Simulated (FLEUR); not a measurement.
# Collinear magnetic orders of MnAs with FLEUR, part 3 of 3

Aim: find out whether MnAs carries moments, and which collinear order costs least.

FLEUR MaX-R8.1; PBE; all-electron FLAPW, Dirac cores, scalar-relativistic bands.

So far, largest spin moment in the muffin-tin sphere (μB): step 2 (run 1 (ferro ++)) 3.35; step 3 (order 2, typed as antiferro +-) 3.17; step 4 (run 3 (antiferro q=(0,0,1/2) +-+-)) 3.24; step 5 (order 4, typed as antiferro q=(0,1/2,0) +-+-) 3.13.

The database entry behind the starting cell differs from later determinations by our own check (0.1 to 0.3 % short, probably kX units), so it need not match the best structure at ambient conditions.

## Step 6: Order 5, typed as antiferro q=(0,1/2,0) +--+

Reversing part of the moments tests the sign of the couplings between them.

This order needs a doubled cell of 8 atoms. The mesh is halved along the doubled vector, so that both cells sample the same points.

The input, inp.xml:

```
<?xml version="1.0" encoding="UTF-8" standalone="no"?>
<fleurInput fleurInputVersion="0.39">
   <comment>
      MnAs
   </comment>
   <calculationSetup>
      <cutoffs Kmax="3.6" Gmax="10.8" GmaxXC="10.8" numbands="0"/>
      <scfLoop itmax="90" minDistance="0.00002" maxIterBroyd="15" imix="Anderson" alpha="0.05" precondParam="0.0" spinf="2.0" sdNocoIR="T"/>
      <coreElectrons ctail="T" frcor="F" kcrel="0" coretail_lmax="0"/>
      <xcFunctional name="pbe" relativisticCorrections="F"/>
      <magnetism jspins="2"/>
      <soc l_soc="F" theta="0.0" phi="0.0" spav="F"/>
      <expertModes spex="0" secvar="F"/>
      <geometryOptimization l_f="F" forcealpha="1.0" forcemix="BFGS" epsdisp="0.00001" epsforce="0.00001"/>
      <ldaU l_linMix="F" mixParam="0.05" spinf="1.0"/>
   </calculationSetup>
   <cell>
      <bzIntegration valenceElectrons="120.0" mode="hist" fermiSmearingEnergy="0.00183747">
         <kPointListSelection listName="default-1"/>
         <xi:include xmlns:xi="http://www.w3.org/2001/XInclude" href="kpts.xml"> </xi:include>
      </bzIntegration>
      <xi:include xmlns:xi="http://www.w3.org/2001/XInclude" href="sym.xml"> </xi:include>
      <bulkLattice scale="1.0">
         <bravaisMatrix>
            <row-1>    7.0108839222659993     0.0000000000000000     0.0000000000000000</row-1>
            <row-2>   -7.0108839222659993    12.1432071591802941     0.0000000000000000</row-2>
            <row-3>    0.0000000000000000     0.0000000000000000    10.7544313750985996</row-3>
         </bravaisMatrix>
      </bulkLattice>
   </cell>
   <atomSpecies>
      <species name="Manganese 3.501" element="Mn" atomicNumber="25">
         <mtSphere radius="2.37" gridPoints="783" logIncrement="0.016"/>
         <atomicCutoffs lmax="8" lnonsphr="6"/>
         <electronConfig flipSpins="F">
            <coreConfig>(1s1/2) (2s1/2) (2p1/2) (2p3/2)</coreConfig>
            <valenceConfig>(3s1/2) (3p1/2) (3p3/2) (4s1/2) (3d3/2) (3d5/2)</valenceConfig>
            <stateOccupation state="(3d3/2)" spinUp="1.2505" spinDown="0.7495"/>
            <stateOccupation state="(3d5/2)" spinUp="3.0" spinDown="0.0"/>
         </electronConfig>
         <energyParameters s="4" p="4" d="3" f="4"/>
         <lo type="SCLO" l="0" n="3" eDeriv="0"/>
         <lo type="SCLO" l="1" n="3" eDeriv="0"/>
      </species>
      <species name="Manganese -3.501" element="Mn" atomicNumber="25">
         <mtSphere radius="2.37" gridPoints="783" logIncrement="0.016"/>
         <atomicCutoffs lmax="8" lnonsphr="6"/>
         <electronConfig flipSpins="F">
            <coreConfig>(1s1/2) (2s1/2) (2p1/2) (2p3/2)</coreConfig>
            <valenceConfig>(3s1/2) (3p1/2) (3p3/2) (4s1/2) (3d3/2) (3d5/2)</valenceConfig>
            <stateOccupation state="(3d3/2)" spinUp="0.7495" spinDown="1.2505"/>
            <stateOccupation state="(3d5/2)" spinUp="0.0" spinDown="3.0"/>
         </electronConfig>
         <energyParameters s="4" p="4" d="3" f="4"/>
         <lo type="SCLO" l="0" n="3" eDeriv="0"/>
         <lo type="SCLO" l="1" n="3" eDeriv="0"/>
      </species>
      <species name="Arsenic (As)" element="As" atomicNumber="33">
         <mtSphere radius="2.37" gridPoints="783" logIncrement="0.016"/>
         <atomicCutoffs lmax="8" lnonsphr="6"/>
         <electronConfig flipSpins="F">
            <coreConfig>(1s1/2) (2s1/2) (2p1/2) (2p3/2) (3s1/2) (3p1/2) (3p3/2)</coreConfig>
            <valenceConfig>(4s1/2) (3d3/2) (3d5/2) (4p1/2) (4p3/2)</valenceConfig>
            <stateOccupation state="(4p1/2)" spinUp="0.500000" spinDown="0.500000"/>
            <stateOccupation state="(4p3/2)" spinUp="1.000000" spinDown="1.000000"/>
         </electronConfig>
         <energyParameters s="4" p="4" d="3" f="4"/>
      </species>
   </atomSpecies>
   <atomGroups>
      <atomGroup species="Manganese 3.501">
         <relPos label="                   1">.0000000000 .0000000000 .0000000000</relPos>
         <relPos label="                   4">.0000000000 1.000/2.000 1.000/2.000</relPos>
         <force calculate="T" relaxXYZ="TTT"/>
      </atomGroup>
      <atomGroup species="Manganese -3.501">
         <relPos label="                   2">.0000000000 1.000/2.000 .0000000000</relPos>
         <relPos label="                   3">.0000000000 .0000000000 1.000/2.000</relPos>
         <force calculate="T" relaxXYZ="TTT"/>
      </atomGroup>
      <atomGroup species="Arsenic (As)">
         <relPos label="                   5">1.000/3.000 1.000/3.000 1.000/4.000</relPos>
         <relPos label="                   6">1.000/3.000 -1.000/6.000 1.000/4.000</relPos>
         <relPos label="                   7">-1.000/3.000 1.000/6.000 -1.000/4.000</relPos>
         <relPos label="                   8">-1.000/3.000 -1.000/3.000 -1.000/4.000</relPos>
         <force calculate="T" relaxXYZ="TTT"/>
      </atomGroup>
   </atomGroups>
   <output dos="F" band="F" slice="F">
      <bandDOS minEnergy="-.5*Htr" maxEnergy="0.5*Htr" sigma="0.015" storeEVData="T"/>
      <plotting iplot="0" polar="F">
         <plot TwoD="T" vec1="  1.0  0.0  0.0" vec2="  0.0  1.0  0.0" vec3="  0.0  0.0  1.0" zero="  0.0  0.0  0.0" file="plot"/>
      </plotting>
      <moessbauerParams electricFieldGradient="F" isomerShift="F" coreHyperfine="F" valenceHyperfine="F"/>
   </output>
</fleurInput>
```

The input, crystal.txt:

```
MnAs
&input film=F cartesian=F /
3.71000000000  0.00000000000  0.00000000000
-3.71000000000  6.42590849600  0.00000000000
0.00000000000  0.00000000000  5.69100000000
1.8897261246
1.0 1.0 1.0

8
25 0.00000000000  0.00000000000  0.00000000000 : 3.501
25 0.00000000000  0.50000000000  0.00000000000 : -3.501
25 0.00000000000  0.00000000000  0.50000000000 : -3.501
25 0.00000000000  0.50000000000  0.50000000000 : 3.501
33 0.33333333338  0.33333333338  0.25000000000
33 0.33333333338  0.83333333338  0.25000000000
33 0.66666666662  0.16666666662  0.75000000000
33 0.66666666662  0.66666666662  0.75000000000

&kpt div1=10 div2=5 div3=6 gamma=T /
```

Started as:

```bash
OMP_NUM_THREADS=1 inpgen -f crystal.txt > inpgen.log  # inp.xml is then edited as shown
OMP_NUM_THREADS=1 mpirun -n 4 fleur_MPI > fleur.log
```

Log:

```text
[banner, memory and clock lines left out]
Welcome to FLEUR        (www.flapw.de)
      MaX-Release 8.1          (www.max-centre.eu)

 ========== k-point set info ==========
 Selected k-point list: default-1
 k-point list type: mesh
 10 x 5 x 6
 Number of k points: 104

 [... set-up left out ...]
 Iteration:     1   Distance:       6.62519721 me/bohr^3
 Iteration:     2   Distance:       6.16335916 me/bohr^3
 Iteration:     3   Distance:       5.26798922 me/bohr^3
 Iteration:     4   Distance:       2.14856355 me/bohr^3
 Iteration:     5   Distance:       1.71688594 me/bohr^3
[...]
<sumOfEigenvalues value="    -7901.4318530925">
               <coreElectrons value="-7812.1236441304"/>
               <valenceElectrons value="-89.3082089622"/>
            </sumOfEigenvalues>
         [... left out ...]
            <freeEnergy value="-13678.9849784648"/>
            <extrapolationTo0K value="-13678.9841573251"/>
         </totalEnergy>
         <densityConvergence units="me/bohr^3">
            <chargeDensity spin="1" distance="0.0000025080"/>
            <chargeDensity spin="2" distance="0.0000025081"/>
            <overallChargeDensity distance="0.0000043339"/>
            <spinDensity distance="0.0000025255"/>
         </densityConvergence>
      </iteration>
```

It took 4.4 min on 4 MPI ranks of Intel Xeon 6975P-C (Granite Rapids), shared host; peak memory 0.64 GiB.

This step gave:

```
free energy                                                       : -372224.1437 eV
program's band gap on this mesh (in a metal only a level spacing) : 1.63e-6 eV
magnetization                                                     : 0 μB
final state                                                       : antiferromagnetic
largest moment                                                    : 3.309 μB
```

It lies 94.2 meV a seeded atom over the first start, and its largest moment is 3.31 μB against 3.35 μB.

## Step 7: Start 6: no spin polarisation

A spinless run gives the zero against which the gain from the moments is read.

The k list default-1 (kpts.xml, not shown) is a Γ-centred 10×10×6 mesh.

The input, inp.xml:

```
<?xml version="1.0" encoding="UTF-8" standalone="no"?>
<fleurInput fleurInputVersion="0.39">
   <comment>
      MnAs
   </comment>
   <calculationSetup>
      <cutoffs Kmax="3.6" Gmax="10.8" GmaxXC="10.8" numbands="0"/>
      <scfLoop itmax="90" minDistance="0.00002" maxIterBroyd="15" imix="Anderson" alpha="0.05" precondParam="0.0" spinf="2.0" sdNocoIR="T"/>
      <coreElectrons ctail="T" frcor="F" kcrel="0" coretail_lmax="0"/>
      <xcFunctional name="pbe" relativisticCorrections="F"/>
      <magnetism jspins="1"/>
      <soc l_soc="F" theta="0.0" phi="0.0" spav="F"/>
      <expertModes spex="0" secvar="F"/>
      <geometryOptimization l_f="F" forcealpha="1.0" forcemix="BFGS" epsdisp="0.00001" epsforce="0.00001"/>
      <ldaU l_linMix="F" mixParam="0.05" spinf="1.0"/>
   </calculationSetup>
   <cell>
      <bzIntegration valenceElectrons="60.0" mode="hist" fermiSmearingEnergy="0.00183747">
         <kPointListSelection listName="default-1"/>
         <xi:include xmlns:xi="http://www.w3.org/2001/XInclude" href="kpts.xml"> </xi:include>
      </bzIntegration>
      <xi:include xmlns:xi="http://www.w3.org/2001/XInclude" href="sym.xml"> </xi:include>
      <bulkLattice scale="1.0">
         <bravaisMatrix>
            <row-1>    7.0108839222282047     0.0000000000188973     0.0000000000000000</row-1>
            <row-2>   -3.5054419611141023     6.0716035796279417     0.0000000000000000</row-2>
            <row-3>    0.0000000000000000     0.0000000000000000    10.7544313750985996</row-3>
         </bravaisMatrix>
      </bulkLattice>
   </cell>
   <atomSpecies>
      <species name="Manganese (Mn)" element="Mn" atomicNumber="25">
         <mtSphere radius="2.37" gridPoints="783" logIncrement="0.016"/>
         <atomicCutoffs lmax="8" lnonsphr="6"/>
         <electronConfig flipSpins="F">
            <coreConfig>(1s1/2) (2s1/2) (2p1/2) (2p3/2)</coreConfig>
            <valenceConfig>(3s1/2) (3p1/2) (3p3/2) (4s1/2) (3d3/2) (3d5/2)</valenceConfig>
            <stateOccupation state="(3d3/2)" spinUp="1.000000" spinDown="1.000000"/>
            <stateOccupation state="(3d5/2)" spinUp="1.500000" spinDown="1.500000"/>
         </electronConfig>
         <energyParameters s="4" p="4" d="3" f="4"/>
         <lo type="SCLO" l="0" n="3" eDeriv="0"/>
         <lo type="SCLO" l="1" n="3" eDeriv="0"/>
      </species>
      <species name="Arsenic (As)" element="As" atomicNumber="33">
         <mtSphere radius="2.37" gridPoints="783" logIncrement="0.016"/>
         <atomicCutoffs lmax="8" lnonsphr="6"/>
         <electronConfig flipSpins="F">
            <coreConfig>(1s1/2) (2s1/2) (2p1/2) (2p3/2) (3s1/2) (3p1/2) (3p3/2)</coreConfig>
            <valenceConfig>(4s1/2) (3d3/2) (3d5/2) (4p1/2) (4p3/2)</valenceConfig>
            <stateOccupation state="(4p1/2)" spinUp="0.500000" spinDown="0.500000"/>
            <stateOccupation state="(4p3/2)" spinUp="1.000000" spinDown="1.000000"/>
         </electronConfig>
         <energyParameters s="4" p="4" d="3" f="4"/>
      </species>
   </atomSpecies>
   <atomGroups>
      <atomGroup species="Manganese (Mn)">
         <relPos label="                   1">.0000000000 .0000000000 .0000000000</relPos>
         <relPos label="                   2">.0000000000 .0000000000 1.000/2.000</relPos>
         <force calculate="T" relaxXYZ="TTT"/>
      </atomGroup>
      <atomGroup species="Arsenic (As)">
         <relPos label="                   3">1.000/3.000 -1.000/3.000 1.000/4.000</relPos>
         <relPos label="                   4">-1.000/3.000 1.000/3.000 -1.000/4.000</relPos>
         <force calculate="T" relaxXYZ="TTT"/>
      </atomGroup>
   </atomGroups>
   <output dos="F" band="F" slice="F">
      <bandDOS minEnergy="-.5*Htr" maxEnergy="0.5*Htr" sigma="0.015" storeEVData="T"/>
      <plotting iplot="0" polar="F">
         <plot TwoD="T" vec1="  1.0  0.0  0.0" vec2="  0.0  1.0  0.0" vec3="  0.0  0.0  1.0" zero="  0.0  0.0  0.0" file="plot"/>
      </plotting>
      <moessbauerParams electricFieldGradient="F" isomerShift="F" coreHyperfine="F" valenceHyperfine="F"/>
   </output>
</fleurInput>
```

The input, crystal.txt:

```
MnAs
&input film=F cartesian=F /
3.70999999998  0.00000000001  0.00000000000
-1.85499999999  3.21295424802  0.00000000000
0.00000000000  0.00000000000  5.69100000000
1.8897261246
1.0 1.0 1.0

4
25 0.00000000000  0.00000000000  0.00000000000
25 0.00000000000  0.00000000000  0.50000000000
33 0.33333333333  0.66666666667  0.25000000000
33 0.66666666667  0.33333333333  0.75000000000

&kpt div1=10 div2=10 div3=6 gamma=T /
```

Log:

```text
[banner, memory and clock lines left out]
Welcome to FLEUR        (www.flapw.de)
      MaX-Release 8.1          (www.max-centre.eu)

 ========== k-point set info ==========
 Selected k-point list: default-1
 k-point list type: mesh
 10 x 10 x 6
 Number of k points: 56

 [... set-up left out ...]
 Iteration:     1   Distance:      16.29450263 me/bohr^3
 Iteration:     2   Distance:      11.84889151 me/bohr^3
 Iteration:     3   Distance:       9.33852705 me/bohr^3
 Iteration:     4   Distance:       5.57225814 me/bohr^3
 Iteration:     5   Distance:       4.94702213 me/bohr^3
[...]
<FermiEnergy value="0.2896712241" units="Htr"/>
         [... left out ...]
         <totalEnergy value="    -6839.4288609921" units="Htr">
            <sumOfEigenvalues value="    -3951.9790971934">
               <coreElectrons value="-3907.0637058222"/>
               <valenceElectrons value="-44.9153913712"/>
            </sumOfEigenvalues>
         [... left out ...]
            <freeEnergy value="-6839.4322992761"/>
            <extrapolationTo0K value="-6839.4305801341"/>
         </totalEnergy>
         <densityConvergence units="me/bohr^3">
            <chargeDensity spin="1" distance="0.0000185600"/>
         </densityConvergence>
      </iteration>
```

The job ended after 15 s (4 MPI ranks; peak memory 0.24 GiB; 59 s of CPU time).

Numbers from this step:

* free energy: -186110.4340 eV
* program's band gap on this mesh (in a metal only a level spacing): 6.49e-6 eV
* final state: non-magnetic (no spin polarisation)

It lies 913 meV a seeded atom over the first start.

## Step 8: The states side by side

Free energies are divided by the number of seeded atoms, so that cells of unlike size compare. Wavevectors q in the names are fractions of the primitive cell's reciprocal vectors.

Orders:

```csv
start,final state,typed order kept,energy over the lowest (meV a seeded atom),largest sphere moment (μB),net moment (μB a primitive cell),mesh matched,CPU time (s)
ferro ++,"ferromagnetic, with opposed induced moments",yes,0,3.352,6.556,yes,109.2
antiferro +-,antiferromagnetic,yes,116.1,3.174,0,yes,156.9
"antiferro q=(0,0,1/2) +-+-",antiferromagnetic,yes,41.15,3.242,0,yes,509.4
"antiferro q=(0,1/2,0) +-+-",antiferromagnetic,yes,91.13,3.131,0,yes,1144
"antiferro q=(0,1/2,0) +--+",antiferromagnetic,yes,94.23,3.309,0,yes,1064
no spin polarisation,non-magnetic,-,913.2,0,0,yes,58.56
```

## Step 9: Results

| Quantity | Value |
| --- | --- |
| lowest state found | ferromagnetic (typed ferro ++) |
| largest site spin moment | 3.35 μB |
| next finished state | antiferromagnetic, 41.2 meV a seeded atom higher |
| energy gained by spin polarisation | 913 meV a seeded atom |

In words: The lowest state found is ferromagnetic, reached from the start ferro ++, with moments up to 3.35 μB. The next finished state costs 41 meV a seeded atom. Forming the largest moments gains far more than ordering them, so they should outlast the ordering temperature. Only 6 starts were tried; other patterns of signs, canted and longer-period orders were not. A measured saturation moment is set beside the net spin moment of the cell, divided by the number of magnetic atoms; the orbital part is not in it.

Comparison with the measured values:

| quantity | measured | PBE |
| --- | --- | --- |
| moment (Mn) (μB) | 3.4 | 3.28 (-3.6 %) |

Measured values from arxiv:2408.07781 (2024).

**Verdict.** The moment is off by -3.6 %. No cell relaxation is part of this session.

[Logs and program files are shortened in this print: banners, set-up blocks, solver, clock and traceback lines can be left out without a mark of their own.]

[Logs are printed without paths, hosts, clocks, repeated set-up lines and the standing remarks that a program may print on its own settings, such as how far it seeks lower states.]

[Hosts, paths, dates, database ids (printed as entryN), source tags and the programs' standing remarks are cut or masked in the printed files.]

[Where a cell is said to come from a database of computed structures, the database is the Materials Project.]
